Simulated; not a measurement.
## Band gap of ZnHOF (Pnma) from density functionals to GW

Aim: the gap of ZnHOF (Pnma) at several levels of theory on one structure, with the time that each takes.

Program: an electronic-structure code. Level of theory: density functionals, hybrids and G0W0, plane waves, PAW. Results are calculated unless marked as measured.

## Step 1: The starting structure

It takes space group Pnma (No. 62, orthorhombic). Conventional cell: a = 10.228 Å, b = 3.112 Å, c = 4.716 Å, α = 90.00°, β = 90.00°, γ = 90.00°. Nearest to Zn lie 3 O at 2.03 to 2.09 Å and 3 F at 2.10 to 2.14 Å. Nearest to H lie 1 O at 0.98 Å. Nearest to O lie 1 H at 0.98 Å and 3 Zn at 2.03 to 2.09 Å. Nearest to F lie 1 H at 1.77 Å and 3 Zn at 2.10 to 2.14 Å. Farther neighbours and most contacts between anions are not listed.

Geometry: measured cell, ions relaxed with PBE. The runs that relaxed it are not among those shown.

The logs state that the PAW files were generated under PBE.

## Step 2: LDA on the 2×8×6 mesh

This step: DFT, LDA, plane waves, PAW; PAW set soft_1.

File input.yaml:

```yaml
crystal:
  lattice:
    - [10.228, 0.0, 0.0]
    - [0.0, 3.1125, 0.0]
    - [0.0, 0.0, 4.7165]
  atoms:
    - { symbol: Zn, position: [0.1282184739, 0.75, 0.524912331] }
    - { symbol: Zn, position: [0.3717815261, 0.25, 0.024912331] }
    - { symbol: Zn, position: [0.6282184739, 0.75, 0.975087669] }
    - { symbol: Zn, position: [0.8717815261, 0.25, 0.475087669] }
    - { symbol: H, position: [0.9141167078, 0.75, 0.9037693427] }
    - { symbol: H, position: [0.5858832922, 0.25, 0.4037693427] }
    - { symbol: H, position: [0.4141167078, 0.75, 0.5962306573] }
    - { symbol: H, position: [0.0858832922, 0.25, 0.0962306573] }
    - { symbol: O, position: [0.4418459365, 0.75, 0.795157278] }
    - { symbol: O, position: [0.0581540635, 0.25, 0.295157278] }
    - { symbol: O, position: [0.9418459365, 0.75, 0.704842722] }
    - { symbol: O, position: [0.5581540635, 0.25, 0.204842722] }
    - { symbol: F, position: [0.1935687898, 0.25, 0.8019459431] }
    - { symbol: F, position: [0.3064312102, 0.75, 0.3019459431] }
    - { symbol: F, position: [0.6935687898, 0.25, 0.6980540569] }
    - { symbol: F, position: [0.8064312102, 0.75, 0.1980540569] }
kpoints:
  mp_grid: { grid: [2, 8, 6] }
  band_path:
    path:
      - [0.0, 0.0, 0.0]
      - [0.5, 0.0, 0.0]
      - [0.5, 0.5, 0.0]
      - [0.0, 0.5, 0.0]
      - [0.0, 0.0, 0.5]
      - [0.5, 0.0, 0.5]
      - [0.5, 0.5, 0.5]
      - [0.0, 0.5, 0.5]
    npoints: 1
hamiltonian:
  xc: lda
  pseudopotentials: { kind: paw, paw: { folder: soft_1 }, xc_functional: pbe }
scf:
  occupations: { method: fixed }
  n_extra_bands: 9
output:
  eigenvalues: true
  forces: true
  stress: true
```

On the command line:

```sh
$ dft run input.yaml --threads 2 --pin off --max-ram 92160MiB --backend cuda --events-out ev --progress --plain --runs-dir out --devices 1 --max-vram 13GiB
```

Numbers of over 12 decimals in the logs are rounded to 6 here.

Output:

```text
scf.n_extra_bands = 9 over 52 filled bands (N_el = 104.0): the run solves 61 bands
GPUs: using 1 of 1 available (devices: 1).
Engine: dft, x86_64-unknown-linux-gnu
Pseudopotentials: kind: paw
Pseudopotential: Zn, paw, valence charge 12, recommended cutoff 420 eV (normal), soft_1/Zn.paw
Pseudopotential: H, paw, valence charge 1, recommended cutoff 420 eV (normal), soft_1/H.paw
Pseudopotential: O, paw, valence charge 6, recommended cutoff 420 eV (normal), soft_1/O.paw
Pseudopotential: F, paw, valence charge 7, recommended cutoff 420 eV (normal), soft_1/F.paw
Functional definition: SPW92
  exchange = slater_x
  correlation = pw_c
device memory: the entry about to start is reckoned to put 2.8 GiB on a device that reports 67.0 GiB free (of which the cap on the GPU budget leaves the run 13.0 GiB)
GPU FFT provider: cuFFT
GPU libraries: cuBLAS 13.8.2, cuFFT 12.4.0, cuSOLVER 12.3.4
Crystal: 16 atoms, lattice volume = 150.148 Å³
Basis set: ecut = 420 eV, 2935 PW (Γ)
Bands: 61, of which v1, the nominal top of the filled ones, is band 52 counted from 1 (51 counted from 0)
Symmetry: 8 space group operations
Space group: Pnma (ITA 62), of the structure as read, at distance tolerance 5.3e-5 Å
k-points: 40 of 96
Non-local potential: Zn, projectors of the file, l = 0: 2, l = 1: 2, l = 2: 3, l = 3: 1
Non-local potential: H, projectors of the file, l = 0: 2, l = 1: 1
Non-local potential: O, projectors of the file, l = 0: 2, l = 1: 2, l = 2: 1
Non-local potential: F, projectors of the file, l = 0: 2, l = 1: 2, l = 2: 1
PAW form: soft (Blöchl's): semilocal exchange-correlation on the pseudo side does not see the compensation charge
PAW frozen core: Zn, regenerated for the run's functional, and the local potential with it (the file was generated under x = pbe(κ = 0.804, μ = 0.219515), c = pbe(β = 0.066725))
PAW frozen core: O, regenerated for the run's functional, and the local potential with it (the file was generated under x = pbe(κ = 0.804, μ = 0.219515), c = pbe(β = 0.066725))
PAW frozen core: F, regenerated for the run's functional, and the local potential with it (the file was generated under x = pbe(κ = 0.804, μ = 0.219515), c = pbe(β = 0.066725))
PAW one-centre angular grid: Zn, 590 points (default); XC on 64 Gauss nodes
PAW one-centre angular grid: H, 110 points (default); XC on 64 Gauss nodes
PAW one-centre angular grid: O, 110 points (default); XC on 64 Gauss nodes
PAW one-centre angular grid: F, 110 points (default); XC on 64 Gauss nodes
Initial density: superposition of atomic densities (chi_scale 0.1, normalization cell, long waves kept (reshape's long-wave potential 0.28 eV rms))
Initial wavefunctions: pseudopotential atomic-orbital guess
GPU buffer pool allocated for 55296 grid points (all kernels)
GPU transforms: local potential and band sums: pruned to the plane-wave sphere, on 72×24×32
Functional: x = slater, c = lda
SCF iter   1: F=—  HF=-18470.190983 eV  |F-HF|=—  |Δ(HF+E_count)|=         —  Δρ=2.45e-1  dr2=7.62e1  ethr=3.10e-3  ⟨swp⟩=5.3  Hψ=10278  notcnv=0  defer=259
preconditioner: auto → Resta (q_TF=auto, 2.566 Å⁻¹)  ε∞=4.8  [insulator: Δε(μ)=0.977 eV  Ē_g=15.788 eV  n_scr=44 (ndim 8)  ℏωp=30.9 eV  f_vac=0.015  ε∞_Penn≈4.8]
SCF iter   2: F=—  HF=-18451.835312 eV  |F-HF|=—  |Δ(HF+E_count)|=    1.84e1  Δρ=9.10e-2  dr2=7.31e0  ethr=3.10e-3  ⟨swp⟩=4.0  Hψ=6990  notcnv=0  defer=244
SCF iter   3: F=—  HF=-18449.419502 eV  |F-HF|=—  |Δ(HF+E_count)|=    2.42e0  Δρ=3.26e-2  dr2=2.21e0  ethr=3.10e-3  ⟨swp⟩=2.0  Hψ=5095  notcnv=0  defer=185
SCF iter   4: F=—  HF=-18448.659589 eV  |F-HF|=—  |Δ(HF+E_count)|=   7.60e-1  Δρ=9.58e-3  dr2=2.23e-1  ethr=2.13e-3  ⟨swp⟩=2.7  Hψ=4651  notcnv=0  defer=249
SCF iter   5: F=—  HF=-18448.660635 eV  |F-HF|=—  |Δ(HF+E_count)|=   1.05e-3  Δρ=9.47e-3  dr2=8.13e-2  ethr=2.15e-4  ⟨swp⟩=3.0  Hψ=4712  notcnv=0  defer=276
SCF iter   6: F=—  HF=-18448.637768 eV  |F-HF|=—  |Δ(HF+E_count)|=   2.29e-2  Δρ=1.75e-3  dr2=3.95e-3  ethr=7.82e-5  ⟨swp⟩=2.2  Hψ=4408  notcnv=0  defer=272
SCF iter   7: F=—  HF=-18448.637359 eV  |F-HF|=—  |Δ(HF+E_count)|=   4.09e-4  Δρ=8.91e-4  dr2=7.76e-4  ethr=3.80e-6  ⟨swp⟩=2.2  Hψ=4186  notcnv=0  defer=272
SCF iter   8: F=—  HF=-18448.637723 eV  |F-HF|=—  |Δ(HF+E_count)|=   3.64e-4  Δρ=7.15e-4  dr2=4.39e-4  ethr=7.46e-7  ⟨swp⟩=2.0  Hψ=4560  notcnv=0  defer=272
SCF iter   9: F=—  HF=-18448.637518 eV  |F-HF|=—  |Δ(HF+E_count)|=   2.05e-4  Δρ=1.68e-4  dr2=2.63e-5  ethr=4.22e-7  ⟨swp⟩=2.0  Hψ=3912  notcnv=0  defer=252
SCF iter  10: F=—  HF=-18448.638018 eV  |F-HF|=—  |Δ(HF+E_count)|=   5.00e-4  Δρ=1.84e-5  dr2=5.12e-7  ethr=2.53e-8  ⟨swp⟩=2.0  Hψ=4064  notcnv=0  defer=164
SCF iter  11: F=-18448.638018 eV  HF=-18448.638018 eV  |F-HF|=1.45e-9  |Δ(HF+E_count)|=   1.22e-7  Δρ=4.53e-6  dr2=3.72e-8  ethr=9.62e-11  ⟨swp⟩=14.9  Hψ=15054  notcnv=0
SCF 1 converged in 11 iterations: F = -18448.638018 eV  dr2 = 3.72e-8
[...]
device memory: the entry about to start is reckoned to put 1.9 GiB on a device that reports 70.1 GiB free (of which the cap on the GPU budget leaves the run 13.0 GiB)
NSCF: frozen V_eff on 8 k-points
SCF converged after 11 iterations
Free energy (F): -18448.638018 eV
Harris-Foulkes:  -18448.638018 eV  (|F-HF|=1.45e-9)
Internal energy: -18448.638018 eV  (E = F + TS)
E sigma→0 (E₀):  -18448.638018 eV
Fermi energy:    4.274273 eV
--- Per-component energies (eV) ---
  E_band       = -201.964650
  E_kinetic    = 2093.753810
  E_local      = -12072.283383  (includes V_loc(G=0)·N_el)
  E_nonlocal   = 3897.422430
  E_hartree    = 4531.976455
  E_xc         = -920.954167
  E_vxc        = -994.617110  (∫ρ·V_xc dr)
  E_paw        = -8694.071573  (= ΣΔE_a)
  E_vpaw       = -2190.193868  (= ΣTr[D̂ρ^β])
  E_aug_tail   = 0.001295  (compensation charges beyond the density's cutoff)
  E_ewald      = -7291.552151
  E_core_change = 7.069267  (= ΣΔE_core)
  E_smearing   = -0.000000  (= −TS)
  E_closure    = 0.000000  (closes the sum)
  Σ components = -18448.638018   (vs F -18448.638018, Δ=0.00e0)
--- Forces (eV/Å), atoms counted from 1 ---
  atom   1  Zn    -0.17683579     0.00000000    -0.09815824
  atom   2  Zn     0.17683579     0.00000000    -0.09815824
  atom   3  Zn    -0.17683579     0.00000000     0.09815824
  atom   4  Zn     0.17683579     0.00000000     0.09815824
  atom   5  H     -0.16713191     0.00000000     0.36377607
  atom   6  H      0.16713191     0.00000000     0.36377607
  atom   7  H     -0.16713191     0.00000000    -0.36377607
  atom   8  H      0.16713191     0.00000000    -0.36377607
  atom   9  O      0.11206630     0.00000000     0.81201005
  atom  10  O     -0.11206630     0.00000000     0.81201005
  atom  11  O      0.11206630     0.00000000    -0.81201005
  atom  12  O     -0.11206630     0.00000000    -0.81201005
  atom  13  F      0.02189707     0.00000000    -0.10210187
  atom  14  F     -0.02189707     0.00000000    -0.10210187
  atom  15  F      0.02189707     0.00000000     0.10210187
  atom  16  F     -0.02189707     0.00000000     0.10210187
  max |Σ_I F_I| component: 9.71e-17 eV/Å
--- Stress (GPa, compression-positive) ---
       -5.379455       0.000000       0.000000
        0.000000      -5.342028       0.000000
        0.000000       0.000000      -5.645579
  P = ⅓ Tr σ = -5.4557 GPa (-54.557 kbar)
--- Band table (eV; the first three rows and the last of 40) ---
  k-point 0: bands = [... 48 lower, 3.7544, 3.9304, 4.2013, 4.2743, 6.7832, 9.1102, 9.5467, 11.4747, ... 5 higher]
  k-point 1: bands = [... 48 lower, 3.7463, 3.9137, 4.1657, 4.2343, 7.1873, 9.2482, 9.7126, 11.2140, ... 5 higher]
  k-point 2: bands = [... 48 lower, 3.7632, 3.8722, 4.0964, 4.1424, 8.1308, 9.6664, 10.0025, 10.6734, ... 5 higher]
  k-point 39: bands = [... 48 lower, 3.5421, 3.5421, 3.5421, 3.5421, 11.3099, 11.3099, 11.3099, 11.3099, ... 5 higher]
```

Run time: 3 s. Hardware: 1 × NVIDIA H100 80GB HBM3 (shared by 6 runs) with 2 threads of AMD EPYC 7R13 (Zen 3), shared host; peak memory 0.97 GiB.

The column dr2 measures how far the density is from self-consistency, as an energy; F and HF (Harris–Foulkes) agree once it is small.

Numbers from this step:

| Property | Result |
| --- | --- |
| pressure | -5.456 GPa |
| gap | 2.509 eV |
| valence top at | Γ |
| conduction bottom at | Γ |
| least direct gap | 2.509 eV |

Over mesh and listed points the gap is 2.509 eV, direct, at k = Γ. The pressure in this cell is -5 GPa; the cell is kept.

## Step 3: PBEsol on the 2×8×6 mesh

This step: DFT, PBEsol, plane waves, PAW; PAW set soft_1.

input.yaml: that of step 2 with these lines changed.

```diff
@@ -36,3 +36,3 @@
 hamiltonian:
-  xc: lda
+  xc: pbesol
   pseudopotentials: { kind: paw, paw: { folder: soft_1 }, xc_functional: pbe }
```

Output:

```text
[...]
GPUs: using 1 of 1 available (devices: 1).
[...]
GPU FFT provider: cuFFT
GPU libraries: cuBLAS 13.8.2, cuFFT 12.4.0, cuSOLVER 12.3.4
Crystal: 16 atoms, lattice volume = 150.148 Å³
Basis set: ecut = 420 eV, 2935 PW (Γ), exchange–correlation on 144×48×64 points (8 copies of the dense FFT grid, shifted against one another)
Bands: 61, of which v1, the nominal top of the filled ones, is band 52 counted from 1 (51 counted from 0)
Symmetry: 8 space group operations
[...]
k-points: 40 of 96
[...]
GPU buffer pool allocated for 55296 grid points (all kernels)
[...]
SCF iter   1: F=—  HF=-18656.999333 eV  |F-HF|=—  |Δ(HF+E_count)|=         —  Δρ=2.42e-1  dr2=7.38e1  ethr=3.10e-3  ⟨swp⟩=5.2  Hψ=10075  notcnv=0  defer=261
[...]
atom   8  H      0.10508935     0.00000000    -0.22391464
[...]
atom  13  F      0.00708242     0.00000000    -0.05617579
  atom  14  F     -0.00708242     0.00000000    -0.05617579
  atom  15  F      0.00708242     0.00000000     0.05617579
  atom  16  F     -0.00708242     0.00000000     0.05617579
  max |Σ_I F_I| component: 1.67e-16 eV/Å
--- Stress (GPa, compression-positive) ---
       -0.058523       0.000000       0.000000
        0.000000       0.043756       0.000000
        0.000000       0.000000      -1.098090
  P = ⅓ Tr σ = -0.3710 GPa (-3.710 kbar)
--- Band table (eV; the first three rows and the last of 40) ---
  k-point 0: bands = [... 48 lower, 4.0566, 4.2259, 4.4890, 4.5609, 7.1481, 9.4923, 9.9055, 11.8942, ... 5 higher]
  k-point 1: bands = [... 48 lower, 4.0472, 4.2091, 4.4539, 4.5217, 7.5537, 9.6335, 10.0743, 11.6285, ... 5 higher]
  k-point 2: bands = [... 48 lower, 4.0596, 4.1673, 4.3860, 4.4315, 8.5040, 10.0601, 10.3737, 11.0821, ... 5 higher]
  k-point 39: bands = [... 48 lower, 3.8434, 3.8434, 3.8434, 3.8434, 11.7334, 11.7334, 11.7334, 11.7334, ... 5 higher]
[key lines of the parts left out:]
SCF converged after 11 iterations
Free energy (F): -18636.186735 eV
Fermi energy:    4.560947 eV
```

Run time: 4 s. Hardware: 1 × NVIDIA H100 80GB HBM3 (shared by 6 runs) with 2 threads; peak memory 0.97 GiB; 6 s of CPU time.

Numbers from this step:

```
pressure             : -0.3710 GPa
gap                  : 2.587 eV
valence top at       : Γ
conduction bottom at : Γ
least direct gap     : 2.587 eV
```

Over mesh and listed points the gap is 2.587 eV, direct, at k = Γ. PBEsol against LDA: 2.587 − 2.509 = +0.078 eV, with the same mesh, files and cutoff, and both edges at the same k points.

## Step 4: PBE on the 2×8×6 mesh

Levels along a band path and on the mesh show where this functional puts the band edges.

This step: DFT, PBE, plane waves, PAW; PAW set soft_1.

input.yaml: that of step 3 with these lines changed.

```diff
@@ -26,16 +26,12 @@
     path:
-      - [0.0, 0.0, 0.0]
-      - [0.5, 0.0, 0.0]
-      - [0.5, 0.5, 0.0]
-      - [0.0, 0.5, 0.0]
-      - [0.0, 0.0, 0.5]
-      - [0.5, 0.0, 0.5]
-      - [0.5, 0.5, 0.5]
-      - [0.0, 0.5, 0.5]
-    npoints: 1
+      - [[0.0, 0.0, 0.0], [0.5, 0.0, 0.0], [0.5, 0.5, 0.0], [0.0, 0.5, 0.0], [0.0, 0.0, 0.0], [0.0, 0.0, 0.5], [0.5, 0.0, 0.5], [0.5, 0.5, 0.5], [0.0, 0.5, 0.5], [0.0, 0.0, 0.5]]
+      - [[0.5, 0.0, 0.0], [0.5, 0.0, 0.5]]
+      - [[0.0, 0.5, 0.0], [0.0, 0.5, 0.5]]
+      - [[0.5, 0.5, 0.0], [0.5, 0.5, 0.5]]
+    npoints: 10
 hamiltonian:
-  xc: pbesol
-  pseudopotentials: { kind: paw, paw: { folder: soft_1 }, xc_functional: pbe }
+  xc: pbe
+  pseudopotentials: { kind: paw, paw: { folder: soft_1 } }
 scf:
-  occupations: { method: fixed }
+  occupations: { method: fermi_dirac, width: 0.02 }
   n_extra_bands: 9
@@ -45 +41,5 @@
   stress: true
+  write_density: true
+  write_potential: true
+  elf: true
+  volumetric_format: npy
```

Output:

```text
[...]
GPUs: using 1 of 1 available (devices: 1).
[...]
GPU FFT provider: cuFFT
GPU libraries: cuBLAS 13.8.2, cuFFT 12.4.0, cuSOLVER 12.3.4
Crystal: 16 atoms, lattice volume = 150.148 Å³
Basis set: ecut = 420 eV, 2935 PW (Γ), exchange–correlation on 144×48×64 points (8 copies of the dense FFT grid, shifted against one another)
[...]
k-point 0: bands = [... 48 lower, 4.1814, 4.3475, 4.6093, 4.6797, 7.4074, 9.7255, 10.1329, 12.1423, ... 5 higher]
  k-point 1: bands = [... 48 lower, 4.1722, 4.3311, 4.5750, 4.6412, 7.8076, 9.8681, 10.3010, 11.8933, ... 5 higher]
  k-point 2: bands = [... 48 lower, 4.1852, 4.2903, 4.5084, 4.5528, 8.7524, 10.2967, 10.5947, 11.3666, ... 5 higher]
  k-point 39: bands = [... 48 lower, 3.9707, 3.9707, 3.9707, 3.9707, 11.9609, 11.9609, 11.9609, 11.9609, ... 5 higher]
[key lines of the parts left out:]
SCF converged after 11 iterations
Free energy (F): -18847.370864 eV
Fermi energy:    6.050516 eV
P = ⅓ Tr σ = 4.7326 GPa (47.326 kbar)
```

It took 20 s on 1 × NVIDIA H100 80GB HBM3 (shared by 6 runs) with 2 threads; peak memory 1.1 GiB.

Numbers from this step:

```yaml
pressure: 4.733 GPa
gap: 2.728 eV
valence_top_at: Γ
conduction_bottom_at: Γ
least_direct_gap: 2.728 eV
```

Over mesh and path the gap is 2.728 eV, direct, at k = Γ. The pressure in this cell is 5 GPa; the cell is kept. PBE against PBEsol: 2.728 − 2.587 = +0.141 eV, with the same mesh, files and cutoff, and both edges at the same k points.

## Step 5: HSE06 on the 2×6×4 mesh

HSE06 mixes in a quarter of exact exchange at short range.

This step: DFT, HSE06, plane waves, PAW; PAW set soft_1.

input.yaml: that of step 4 with these lines changed.

```diff
@@ -23,15 +23,19 @@
 kpoints:
-  mp_grid: { grid: [2, 8, 6] }
+  mp_grid: { grid: [2, 6, 4] }
   band_path:
     path:
-      - [[0.0, 0.0, 0.0], [0.5, 0.0, 0.0], [0.5, 0.5, 0.0], [0.0, 0.5, 0.0], [0.0, 0.0, 0.0], [0.0, 0.0, 0.5], [0.5, 0.0, 0.5], [0.5, 0.5, 0.5], [0.0, 0.5, 0.5], [0.0, 0.0, 0.5]]
-      - [[0.5, 0.0, 0.0], [0.5, 0.0, 0.5]]
-      - [[0.0, 0.5, 0.0], [0.0, 0.5, 0.5]]
-      - [[0.5, 0.5, 0.0], [0.5, 0.5, 0.5]]
-    npoints: 10
+      - [0.0, 0.0, 0.0]
+      - [0.5, 0.0, 0.0]
+      - [0.5, 0.5, 0.0]
+      - [0.0, 0.5, 0.0]
+      - [0.0, 0.0, 0.5]
+      - [0.5, 0.0, 0.5]
+      - [0.5, 0.5, 0.5]
+      - [0.0, 0.5, 0.5]
+    npoints: 1
 hamiltonian:
-  xc: pbe
+  xc: hse06
   pseudopotentials: { kind: paw, paw: { folder: soft_1 } }
 scf:
-  occupations: { method: fermi_dirac, width: 0.02 }
+  occupations: { method: fixed }
   n_extra_bands: 9
@@ -39,7 +43 @@
   eigenvalues: true
-  forces: true
-  stress: true
-  write_density: true
-  write_potential: true
-  elf: true
-  volumetric_format: npy
```

Output:

```text
[...]
GPUs: using 1 of 1 available (devices: 1).
[...]
davidson cushion auto → on  (no smearing: the cushion is to keep the highest requested band from converging to the state above it; pin scf.eigensolver.cushion to override)
[...]
GPU FFT provider: cuFFT
GPU libraries: cuBLAS 13.8.2, cuFFT 12.4.0, cuSOLVER 12.3.4
Crystal: 16 atoms, lattice volume = 150.148 Å³
Basis set: ecut = 420 eV, 2935 PW (Γ)
[...]
Fermi energy:    3.246664 eV
[...]
--- Band table (eV; the first three rows and the last of 24) ---
  k-point 0: bands = [... 48 lower, 2.6022, 2.8015, 3.1699, 3.2467, 7.9740, 10.3523, 10.7803, 12.9425, ... 5 higher]
  k-point 1: bands = [... 48 lower, 2.6199, 2.7719, 3.0985, 3.1594, 8.8173, 10.7065, 11.2004, 12.2734, ... 5 higher]
  k-point 2: bands = [... 48 lower, 2.6984, 2.6984, 3.0418, 3.0418, 10.5268, 10.5268, 11.7359, 11.7359, ... 5 higher]
  k-point 23: bands = [... 48 lower, 2.4108, 2.4108, 2.4108, 2.4108, 12.8763, 12.8763, 12.8763, 12.8763, ... 5 higher]
[key lines of the parts left out:]
Free energy (F): -18846.700590 eV
```

Run time: 70 s. Hardware: 1 × NVIDIA H100 80GB HBM3 (shared by 6 runs) with 2 threads; peak memory 1.8 GiB.

This step gave:

```yaml
gap: 4.727 eV
valence_top_at: Γ
conduction_bottom_at: Γ
least_direct_gap: 4.727 eV
exact_exchange_fraction: 0.25
```

Over mesh and listed points the gap is 4.727 eV, direct, at k = Γ. HSE06 against PBE: 4.727 − 2.728 = +1.999 eV. The runs also differ in mesh (2×8×6 and 2×6×4), so how much of this comes from the functional alone is not known.

[end of part 1 of 2]

[Paths, hosts, dates, memory and timing lines, banners, echoed tables and standing remarks are left out of the program output.]

[Logs are printed without paths, hosts, clocks, repeated set-up lines and the standing remarks that a program may print on its own settings, such as how far it seeks lower states.]

[Runs of the session that timed out or met a known fault of the program may be left out.]

[Cells called generated may have been cut or substituted from an entry of the Crystallography Open Database or the Materials Project.]

[Hosts, paths, dates, database ids (printed as entryN), source tags and the programs' standing remarks are cut or masked in the printed files.]

[Where an RPA ε∞ is given, it is that of the G0W0 mesh and is not shown converged in it. Names of k-points follow the symmetry that the program found, which can be lower than the space group named. Band edges on a path are those of the sampled points; other points can move an edge, and change direct to indirect where valleys lie close.]

[Hybrid gaps are those of their k-mesh and are not shown converged in it.]
